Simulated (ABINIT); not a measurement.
Two runs on Te (P3_121).

```
Te
1.0
     4.45720    0.00000    0.00000
    -2.22860    3.86005    0.00000
     0.00000    0.00000    5.92900
Te
3
Direct
  0.26330 0.00000 0.33333
  0.00000 0.26330 0.66667
  0.73670 0.73670 0.00000
```

The cell and positions come from the Crystallography Open Database and are kept as given unless a step says otherwise. Spin-orbit coupling is left out unless a run names it.

The first (ABINIT, G0W0 on PBE, norm-conserving files, 3×3×2 mesh, 130 bands, screening to 106.1 eV, Godby-Needs plasmon pole) moved the gap on the mesh from 0.18 eV to 0.43 eV.

What gap does the second give (ABINIT, evGW on PBE, norm-conserving files, 3×3×2 mesh, 130 bands, screening to 106.1 eV, Godby-Needs plasmon pole, carried to self-consistency)?

0.48 eV, that is +0.05 eV from the first. Updating W too weakens the screening and widens the gap further.

The 3×3×2 mesh is coarse for this cell, which bears on the long-range parts of exchange and screening.

With atoms this heavy and so narrow a gap, spin-orbit coupling can invert the bands. These scalar-relativistic gaps are then model values, not to be set against experiment, and a spin-orbit change taken from DFT can't simply be added.

Wall times in the study that this comes from, which may hold more runs than are used here (ABINIT, PBE, Te, 3 atoms, cutoff 39 Ha), on shared hosts:

| run | k-mesh | bands | screening cutoff | frequencies | hardware | runs | wall time |
| --- | --- | --- | --- | --- | --- | --- | --- |
| SCF | 3×3×4 | – | – | – | 8 MPI ranks of Intel Xeon 6975P-C (Granite Rapids) | 1 | 40 s |
| states at fixed density | 3×3×2 | 142 | – | – | 6 MPI ranks of Intel Xeon 6975P-C (Granite Rapids) | 1 | 70 s |
| screening | 3×3×2 | 130 | 3.9 Ha | plasmon pole | 8 MPI ranks of Intel Xeon 6975P-C (Granite Rapids) | 1 | 59 s |
| G0W0 self-energy | 3×3×2 | 130 | 3.9 Ha | plasmon pole | 8 MPI ranks of Intel Xeon 6975P-C (Granite Rapids) | 1 | 9.2 s |
| screening, one cycle | 3×3×2 | 130 | 3.9 Ha | plasmon pole | 8 MPI ranks of Intel Xeon 6975P-C (Granite Rapids) | 4 | 22 to 40 s each |
| evGW self-energy, one cycle | 3×3×2 | 130 | 3.9 Ha | plasmon pole | 8 MPI ranks of Intel Xeon 6975P-C (Granite Rapids) | 2 | 64 to 65 s each |

Each time is that of one step. Some steps read the files of earlier runs, which need not all be listed here.

[Paths, hosts, dates, memory and timing lines, banners, echoed tables and standing remarks are left out of the program output.]

[Logs are printed without paths, hosts, clocks, repeated set-up lines and the standing remarks that a program may print on its own settings, such as how far it seeks lower states.]

[Runs of the session that timed out or met a known fault of the program may be left out.]

[Hosts, paths, dates, database ids (printed as entryN), source tags and the programs' standing remarks are cut or masked in the printed files.]

[G0W0 gaps are taken among the corrected bands and points alone; a level outside them can change the order at an edge.]

[Where the unnamed code stands beside ABINIT at settings called matched, ABINIT's density can come from a denser mesh and the files from another edition; pairs whose starting gaps differed by over 0.03 eV were left out, so agreement reads better than it is.]
